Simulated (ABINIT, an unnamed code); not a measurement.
# Quasiparticle gap of ZrSe2 (P-3m1) in ABINIT, part 2 of 3

Aim: the G0W0 gap of ZrSe2 (P-3m1) on PBE, step by step.

ABINIT 10.8.3; PBE and many-body steps on it, plane waves. Known limits of the many-body steps: not at the basis limit; mesh may overstate the screening; no spin-orbit coupling; coarse k mesh.

So far. Step 2 (Ground state): The gap is indirect, with the least direct gap 0.83 eV higher.

## (3) Bands along the symmetry lines

Level of this step: DFT, PBE, plane waves, norm-conserving pseudopotentials (ABINIT).

The cheap functional maps the bands first; the places of the edges decide which points the dearer methods must see.

File run.abi:

```
acell 3*1.0 Angstrom
rprim 
  3.765999999623 0.000000000087 0.000000000000
  -1.882999999887 3.261451670282 0.000000000000
  0.000000000000 0.000000000000 6.150000000000
ntypat 2
znucl 40 34
natom 3
typat 1 2 2
xred 
  -0.000000000000 -0.000000000000 0.000000000000
  0.666666666667 0.333333333333 0.741954167574
  0.333333333333 0.666666666667 0.258045832426
pp_dirpath "pseudos"
pseudos "Zr.upf, Se.upf"
ecut 48
iscf -2
irdden 1
kptopt 0
nkpt 75
kpt 
  0.00000000 0.00000000 0.00000000
  0.06250000 0.00000000 0.00000000
  0.12500000 0.00000000 0.00000000
  0.18750000 0.00000000 0.00000000
  0.25000000 0.00000000 0.00000000
  0.31250000 0.00000000 0.00000000
  0.37500000 0.00000000 0.00000000
  0.43750000 0.00000000 0.00000000
  0.50000000 0.00000000 0.00000000
  0.47916667 0.04166667 0.00000000
  0.45833333 0.08333333 0.00000000
  0.43750000 0.12500000 0.00000000
  0.41666666 0.16666666 0.00000000
  0.39583333 0.20833333 0.00000000
  0.37500000 0.25000000 0.00000000
  0.35416666 0.29166666 0.00000000
  0.33333333 0.33333333 0.00000000
  0.29166666 0.29166666 0.00000000
  0.25000000 0.25000000 0.00000000
  0.20833333 0.20833333 0.00000000
  0.16666666 0.16666666 0.00000000
  0.12500000 0.12500000 0.00000000
  0.08333333 0.08333333 0.00000000
  0.04166667 0.04166667 0.00000000
  0.00000000 0.00000000 0.00000000
  0.00000000 0.00000000 0.06250000
  0.00000000 0.00000000 0.12500000
  0.00000000 0.00000000 0.18750000
  0.00000000 0.00000000 0.25000000
  0.00000000 0.00000000 0.31250000
  0.00000000 0.00000000 0.37500000
  0.00000000 0.00000000 0.43750000
  0.00000000 0.00000000 0.50000000
  0.06250000 0.00000000 0.50000000
  0.12500000 0.00000000 0.50000000
  0.18750000 0.00000000 0.50000000
  0.25000000 0.00000000 0.50000000
  0.31250000 0.00000000 0.50000000
  0.37500000 0.00000000 0.50000000
  0.43750000 0.00000000 0.50000000
  0.50000000 0.00000000 0.50000000
  0.47916667 0.04166667 0.50000000
  0.45833333 0.08333333 0.50000000
  0.43750000 0.12500000 0.50000000
  0.41666666 0.16666666 0.50000000
  0.39583333 0.20833333 0.50000000
  0.37500000 0.25000000 0.50000000
  0.35416666 0.29166666 0.50000000
  0.33333333 0.33333333 0.50000000
  0.29166666 0.29166666 0.50000000
  0.25000000 0.25000000 0.50000000
  0.20833333 0.20833333 0.50000000
  0.16666666 0.16666666 0.50000000
  0.12500000 0.12500000 0.50000000
  0.08333333 0.08333333 0.50000000
  0.04166667 0.04166667 0.50000000
  0.00000000 0.00000000 0.50000000
  0.50000000 0.00000000 0.50000000
  0.50000000 0.00000000 0.43750000
  0.50000000 0.00000000 0.37500000
  0.50000000 0.00000000 0.31250000
  0.50000000 0.00000000 0.25000000
  0.50000000 0.00000000 0.18750000
  0.50000000 0.00000000 0.12500000
  0.50000000 0.00000000 0.06250000
  0.50000000 -0.00000000 0.00000000
  0.33333333 0.33333333 0.50000000
  0.33333333 0.33333333 0.43750000
  0.33333333 0.33333333 0.37500000
  0.33333333 0.33333333 0.31250000
  0.33333333 0.33333333 0.25000000
  0.33333333 0.33333333 0.18750000
  0.33333333 0.33333333 0.12500000
  0.33333333 0.33333333 0.06250000
  0.33333333 0.33333333 0.00000000
istwfk *1
nband 37
nbdbuf 2
tolwfr 1e-08
nstep 40
prtwf 0
prtvol 0
indata_prefix "in"
outdata_prefix "out"
tmpdata_prefix "tmp"
```

Command:

```console
> OMP_NUM_THREADS=1 mpirun -n 8 abinit run.abi > log
```

Numbers of over 12 decimals in the logs are rounded to 6 here.

The program printed:

```text
.Version 10.8.3 of ABINIT. v10.8.2 released Aug 2026.

 Symmetries : space group P-3 m 1 (#164); Bravais hP (primitive hexag.)
[... echo of the input left out ...]
== DATASET  1 ==================================================================
-   mpi_nproc: 8, omp_nthreads: 1 (-1 if OMP is not activated)

--- !DatasetInfo
iteration_state: {dtset: 1, }
dimensions: {natom: 3, nkpt: 75, mband: 37, nsppol: 1, nspinor: 1, nspden: 1, mpw: 8126, }
cutoff_energies: {ecut:  48.0, pawecutdg:  -1.0, }
electrons: {nelect:   6.00000000E+01, charge:   0.00000000E+00, occopt:   1.00000000E+00, tsmear:   1.00000000E-02, }

 Real(R)+Recip(G) space primitive vectors, cartesian coordinates (Bohr,Bohr^-1):
 R(1)=  7.1167086  0.0000000  0.0000000  G(1)=  0.1405144  0.0811260  0.0000000
 R(2)= -3.5583543  6.1632504  0.0000000  G(2)=  0.0000000  0.1622520  0.0000000
 R(3)=  0.0000000  0.0000000 11.6218157  G(3)=  0.0000000  0.0000000  0.0860451
 Unit cell volume ucvol=  5.0975674E+02 bohr^3
 Angles (23,13,12)=  9.00000000E+01  9.00000000E+01  1.20000000E+02 degrees

 getcut: wavevector=  0.0000  0.0000  0.0000  ngfft=  48  48  75
         ecut(hartree)=     48.000   => boxcut(ratio)=   2.04161

--- Pseudopotential description ------------------------------------------------
- Zr Generated using ONCVPSP code by D. R. Hamann
- 40.00000  12.00000  171031                  znucl, zion, pspdat
12 -101130 2 -1 1622                          pspcod,pspxc,lmax,lloc,mmax
     nproj     2     2     2
  pspatm : epsatm=   18.79874225
         --- l  ekb(1:nproj) -->
             0   10.621766    0.898805
             1    5.849837    0.750341
             2    1.531478    0.503023
 pspatm: atomic psp has been read  and splines computed

- Se Generated using ONCVPSP code by D. R. Hamann
- 34.00000  24.00000  171031                  znucl, zion, pspdat
12 -101130 2 -1 1214                          pspcod,pspxc,lmax,lloc,mmax
     nproj     2     2     2
  pspatm : epsatm=   25.39064422
         --- l  ekb(1:nproj) -->
[...]
pspatm: atomic psp has been read  and splines computed

--------------------------------------------------------------------------------

================================================================================
 prteigrs : about to open file out_EIG
 Non-SCF case, kpt    1 (  0.00000  0.00000  0.00000), residuals and eigenvalues=
  5.43E-09  2.17E-09  7.51E-09  1.82E-09  2.26E-09  2.73E-09  2.17E-09  5.21E-09
  8.84E-09  6.71E-09  4.98E-09  4.60E-09  5.17E-09  2.71E-09  3.51E-09  3.05E-09
  2.28E-09  4.87E-09  6.27E-09  1.12E-09  4.64E-09  6.98E-09  3.52E-09  9.08E-09
[...]
3.34E-09  5.65E-09  4.84E-09  2.52E-09  7.61E-09
 -7.3896E+00 -7.3896E+00 -5.1655E+00 -5.1655E+00 -5.1653E+00 -5.1653E+00
 -5.1653E+00 -5.1653E+00 -1.5900E+00 -1.4970E+00 -1.4970E+00 -1.4970E+00
 -1.4970E+00 -1.4968E+00 -1.4968E+00 -1.4966E+00 -1.4966E+00 -1.4966E+00
[...]
4.5673E-01
[...]
Non-SCF case, kpt   74 (  0.33333  0.33333  0.06250), residuals and eigenvalues=
[...]
5.5515E-01
 Non-SCF case, kpt   75 (  0.33333  0.33333  0.00000), residuals and eigenvalues=
[...]
8.9117E-02  9.6399E-02  9.6399E-02  1.4202E-01  1.4202E-01  1.6396E-01
  2.9505E-01  3.2476E-01  3.2476E-01  3.7694E-01  3.7694E-01  4.6261E-01
  5.5694E-01

--- !ResultsGS
iteration_state: {dtset: 1, }
comment   : Summary of ground state results
lattice_vectors:
- [  7.1167086,   0.0000000,   0.0000000, ]
- [ -3.5583543,   6.1632504,   0.0000000, ]
- [  0.0000000,   0.0000000,  11.6218157, ]
lattice_lengths: [   7.11671,    7.11671,   11.62182, ]
lattice_angles: [ 90.000,  90.000, 120.000, ] # degrees, (23, 13, 12)
lattice_volume:   5.0975674E+02
convergence: {deltae:  0.000E+00, res2:  0.000E+00, residm:  9.999E-09, diffor:  0.000E+00, }
etotal    :  -7.27292537E+02
entropy   :   0.00000000E+00
fermie    :   2.30515940E-01
cartesian_stress_tensor: null
pressure_GPa: null
xred      :
- [  0.0000E+00,   0.0000E+00,   0.0000E+00, Zr]
- [  6.6667E-01,   3.3333E-01,   7.4195E-01, Se]
- [  3.3333E-01,   6.6667E-01,   2.5805E-01, Se]
cartesian_forces: null
force_length_stats: {min: null, max: null, mean: null, }

 Integrated electronic density in atomic spheres:
 ------------------------------------------------
 Atom  Sphere_radius  Integrated_density
[...]
================================================================================

 ----iterations are completed or convergence reached----

 Mean square residual over all n,k,spin=   44.380E-10; max=  99.989E-10
 reduced coordinates (array xred) for    3 atoms
[...]
0.666666666667      0.333333333333      0.741954167574
       0.333333333333      0.666666666667      0.258045832426

 cartesian coordinates (angstrom) at end:
    1      0.000000     0.000000     0.000000
    2      1.883000     1.087151     4.563018
    3     -5.033e-11     2.174301     1.586982
 length scales=  1.889726125908  1.889726125908  1.889726125908 bohr
              =  1.000000000000  1.000000000000  1.000000000000 angstroms
 prteigrs : about to open file out_EIG
 Eigenvalues (hartree) for nkpt=  75  k points:
 kpt#   1, nband= 37, wtk=  1.00000, kpt=  0.0000  0.0000  0.0000 (reduced coord)
[...]
kpt#   2, nband= 37, wtk=  1.00000, kpt=  0.0625  0.0000  0.0000 (reduced coord)
[...]
kpt#   3, nband= 37, wtk=  1.00000, kpt=  0.1250  0.0000  0.0000 (reduced coord)
[...]
kpt#  74, nband= 37, wtk=  1.00000, kpt=  0.3333  0.3333  0.0625 (reduced coord)
[...]
0.32386    0.37824    0.37824    0.46410    0.55515
 kpt#  75, nband= 37, wtk=  1.00000, kpt=  0.3333  0.3333  0.0000 (reduced coord)
[...]
-1.49659   -1.49659   -1.49658   -0.78398   -0.78398   -0.78143   -0.21320   -0.21320
   0.08912    0.09640    0.09640    0.14202    0.14202    0.16396    0.29505    0.32476
   0.32476    0.37694    0.37694    0.46261    0.55694

== END DATASET(S) ==============================================================
================================================================================

 -outvars: echo values of variables after computation  --------
            nband          37
             nkpt          75
          spgroup         164
 [... the other variables as echoed above ...]

 Calculation completed.
```

This step gave:

```yaml
gap: 0.1937 eV
k_of_the_valence_top: 0, 0, 0
k_of_the_conduction_bottom: 0.5, 0, 0.5
least_direct_gap: 1.023 eV
```

The gap is 0.194 eV, as in the run before at this level.

Electronic bands along the path, in eV, zero at the top of the highest filled band:

```
    point  band 27  band 28  band 29  band 30  band 31  band 32  band 33  band 34
        Γ    -2.66    -0.03    -0.03     0.00     1.02     1.02     1.38     4.13
  halfway    -2.78    -2.45    -1.12    -0.77     0.75     2.07     2.19     4.24
        M    -2.80    -2.49    -2.30    -1.39     0.41     2.54     2.93     4.72
  halfway    -2.63    -2.51    -2.49    -1.89     1.29     2.51     2.69     4.13
        K    -3.65    -2.41    -2.41    -1.81     1.76     2.56     2.56     3.98
  halfway    -3.14    -2.39    -1.89    -0.84     1.17     1.92     2.55     3.61
        Γ    -2.66    -0.03    -0.03     0.00     1.02     1.02     1.38     4.13
  halfway    -2.63    -1.11    -0.14    -0.14     1.01     1.01     1.72     4.35
        A    -2.60    -2.28    -0.24    -0.24     0.99     0.99     1.83     4.59
  halfway    -2.49    -2.31    -1.15    -1.07     0.73     2.16     2.61     3.66
        L    -2.70    -2.65    -1.01    -1.00     0.19     2.54     2.91     4.31
  halfway    -2.69    -2.64    -1.98    -1.42     0.93     2.46     2.59     4.13
        H    -3.38    -2.54    -2.10    -2.10     1.81     2.08     2.08     4.89
  halfway    -2.55    -2.02    -1.90    -1.13     1.40     1.56     2.85     3.84
        A    -2.60    -2.28    -0.24    -0.24     0.99     0.99     1.83     4.59
jump to L    -2.70    -2.65    -1.01    -1.00     0.19     2.54     2.91     4.31
  halfway    -2.64    -2.61    -1.63    -1.19     0.35     2.54     2.92     4.62
        M    -2.80    -2.49    -2.30    -1.39     0.41     2.54     2.93     4.72
jump to H    -3.38    -2.54    -2.10    -2.10     1.81     2.08     2.08     4.89
  halfway    -3.67    -2.25    -2.25    -2.13     1.78     2.29     2.29     4.42
        K    -3.65    -2.41    -2.41    -1.81     1.76     2.56     2.56     3.98
```

## (4) Empty states on the mesh, 3×3×2 mesh, 192 bands

The sums over transitions need many empty states on a uniform mesh; this step solves for them.

File run.abi:

```
acell 3*1.0 Angstrom
rprim 
  3.765999999623 0.000000000087 0.000000000000
  -1.882999999887 3.261451670282 0.000000000000
  0.000000000000 0.000000000000 6.150000000000
ntypat 2
znucl 40 34
natom 3
typat 1 2 2
xred 
  -0.000000000000 -0.000000000000 0.000000000000
  0.666666666667 0.333333333333 0.741954167574
  0.333333333333 0.666666666667 0.258045832426
pp_dirpath "pseudos"
pseudos "Zr.upf, Se.upf"
ecut 48
ngkpt 3 3 2
nshiftk 1
shiftk 0 0 0
kptopt 1
chksymbreak 0
iscf -2
irdden 1
istwfk *1
nband 192
nbdbuf 16
tolwfr 1e-09
nstep 60
prtvol 0
indata_prefix "in"
outdata_prefix "out"
tmpdata_prefix "tmp"
```

The program printed:

```text
.Version 10.8.3 of ABINIT. v10.8.2 released Aug 2026.

 Symmetries : space group P-3 m 1 (#164); Bravais hP (primitive hexag.)
[... echo of the input left out ...]
== DATASET  1 ==================================================================
-   mpi_nproc: 8, omp_nthreads: 1 (-1 if OMP is not activated)
-    --> not optimal distribution: autoparal keyword recommended in input file <--

--- !DatasetInfo
iteration_state: {dtset: 1, }
dimensions: {natom: 3, nkpt: 6, mband: 192, nsppol: 1, nspinor: 1, nspden: 1, mpw: 8104, }
cutoff_energies: {ecut:  48.0, pawecutdg:  -1.0, }
electrons: {nelect:   6.00000000E+01, charge:   0.00000000E+00, occopt:   1.00000000E+00, tsmear:   1.00000000E-02, }

 Real(R)+Recip(G) space primitive vectors, cartesian coordinates (Bohr,Bohr^-1):
 R(1)=  7.1167086  0.0000000  0.0000000  G(1)=  0.1405144  0.0811260  0.0000000
 R(2)= -3.5583543  6.1632504  0.0000000  G(2)=  0.0000000  0.1622520  0.0000000
 R(3)=  0.0000000  0.0000000 11.6218157  G(3)=  0.0000000  0.0000000  0.0860451
 Unit cell volume ucvol=  5.0975674E+02 bohr^3
 Angles (23,13,12)=  9.00000000E+01  9.00000000E+01  1.20000000E+02 degrees

 getcut: wavevector=  0.0000  0.0000  0.0000  ngfft=  48  48  75
         ecut(hartree)=     48.000   => boxcut(ratio)=   2.04161

--- Pseudopotential description ------------------------------------------------
- Zr Generated using ONCVPSP code by D. R. Hamann
- 40.00000  12.00000  171031                  znucl, zion, pspdat
12 -101130 2 -1 1622                          pspcod,pspxc,lmax,lloc,mmax
     nproj     2     2     2
  pspatm : epsatm=   18.79874225
         --- l  ekb(1:nproj) -->
             0   10.621766    0.898805
             1    5.849837    0.750341
             2    1.531478    0.503023
 pspatm: atomic psp has been read  and splines computed

- Se Generated using ONCVPSP code by D. R. Hamann
- 34.00000  24.00000  171031                  znucl, zion, pspdat
12 -101130 2 -1 1214                          pspcod,pspxc,lmax,lloc,mmax
     nproj     2     2     2
  pspatm : epsatm=   25.39064422
         --- l  ekb(1:nproj) -->
[...]
pspatm: atomic psp has been read  and splines computed

--------------------------------------------------------------------------------

================================================================================
 prteigrs : about to open file out_EIG
 Non-SCF case, kpt    1 (  0.00000  0.00000  0.00000), residuals and eigenvalues=
  6.36E-10  5.67E-10  2.12E-10  2.41E-10  2.16E-10  2.08E-10  1.56E-10  2.02E-10
  9.25E-10  1.61E-10  6.60E-10  9.55E-10  7.37E-10  6.32E-10  4.42E-11  8.86E-11
  6.90E-10  3.97E-10  1.72E-10  5.03E-10  4.11E-10  4.56E-10  2.30E-10  4.21E-10
[...]
-7.3896E+00 -7.3896E+00 -5.1655E+00 -5.1655E+00 -5.1653E+00 -5.1653E+00
 -5.1653E+00 -5.1653E+00 -1.5900E+00 -1.4970E+00 -1.4970E+00 -1.4970E+00
 -1.4970E+00 -1.4968E+00 -1.4968E+00 -1.4966E+00 -1.4966E+00 -1.4966E+00
[...]
3.3710E+00  3.3768E+00  3.3768E+00  3.3828E+00  3.4506E+00  3.4506E+00
  3.4721E+00  3.4941E+00  3.4978E+00  3.4992E+00  3.5338E+00  3.5390E+00
 prteigrs : prtvol=0 or 1, do not print more k-points.

--- !ResultsGS
iteration_state: {dtset: 1, }
comment   : Summary of ground state results
lattice_vectors:
- [  7.1167086,   0.0000000,   0.0000000, ]
- [ -3.5583543,   6.1632504,   0.0000000, ]
- [  0.0000000,   0.0000000,  11.6218157, ]
lattice_lengths: [   7.11671,    7.11671,   11.62182, ]
lattice_angles: [ 90.000,  90.000, 120.000, ] # degrees, (23, 13, 12)
lattice_volume:   5.0975674E+02
convergence: {deltae:  0.000E+00, res2:  0.000E+00, residm:  9.909E-10, diffor:  0.000E+00, }
etotal    :  -7.27292537E+02
entropy   :   0.00000000E+00
fermie    :   2.30515940E-01
cartesian_stress_tensor: null
pressure_GPa: null
xred      :
- [  0.0000E+00,   0.0000E+00,   0.0000E+00, Zr]
- [  6.6667E-01,   3.3333E-01,   7.4195E-01, Se]
- [  3.3333E-01,   6.6667E-01,   2.5805E-01, Se]
cartesian_forces: null
force_length_stats: {min: null, max: null, mean: null, }

 Integrated electronic density in atomic spheres:
 ------------------------------------------------
 Atom  Sphere_radius  Integrated_density
[...]
================================================================================

 ----iterations are completed or convergence reached----

 Mean square residual over all n,k,spin=   43.160E-11; max=  99.092E-11
 reduced coordinates (array xred) for    3 atoms
[...]
0.666666666667      0.333333333333      0.741954167574
       0.333333333333      0.666666666667      0.258045832426

 cartesian coordinates (angstrom) at end:
    1      0.000000     0.000000     0.000000
    2      1.883000     1.087151     4.563018
    3     -5.033e-11     2.174301     1.586982
 length scales=  1.889726125908  1.889726125908  1.889726125908 bohr
              =  1.000000000000  1.000000000000  1.000000000000 angstroms
 prteigrs : about to open file out_EIG
 Eigenvalues (hartree) for nkpt=   6  k points:
 kpt#   1, nband=192, wtk=  0.05556, kpt=  0.0000  0.0000  0.0000 (reduced coord)
[...]
3.33260    3.34104    3.34104    3.35478    3.37099    3.37685    3.37685    3.38283
   3.45062    3.45062    3.47212    3.49407    3.49782    3.49922    3.53384    3.53905
 prteigrs : prtvol=0 or 1, do not print more k-points.

== END DATASET(S) ==============================================================
================================================================================

 -outvars: echo values of variables after computation  --------
            nband         192
             nkpt           6
          spgroup         164
 [... the other variables as echoed above ...]

 Calculation completed.
```

This step gave:

- gap: 0.4748 eV
- k of the valence top: 0, 0, 0
- k of the conduction bottom: 0.3333, 0, 0.5
- least direct gap: 1.023 eV
- k points computed: 6
- lowest point of the top converged band, above the valence top: 78.6602 eV

On this mesh the gap is 0.475 eV. The earlier step found 0.194 eV, so this mesh misses an edge.

(Part 2 of 3 ends here.)

[Paths, hosts, dates, memory and timing lines, banners, echoed tables and standing remarks are left out of the program output.]

[Logs are printed without paths, hosts, clocks, repeated set-up lines and the standing remarks that a program may print on its own settings, such as how far it seeks lower states.]

[Runs of the session that timed out or met a known fault of the program may be left out.]

[Hosts, paths, dates, database ids (printed as entryN), source tags and the programs' standing remarks are cut or masked in the printed files.]

[G0W0 gaps are taken among the corrected bands and points alone; a level outside them can change the order at an edge.]

[Where the unnamed code stands beside ABINIT at settings called matched, ABINIT's density can come from a denser mesh and the files from another edition; pairs whose starting gaps differed by over 0.03 eV were left out, so agreement reads better than it is.]
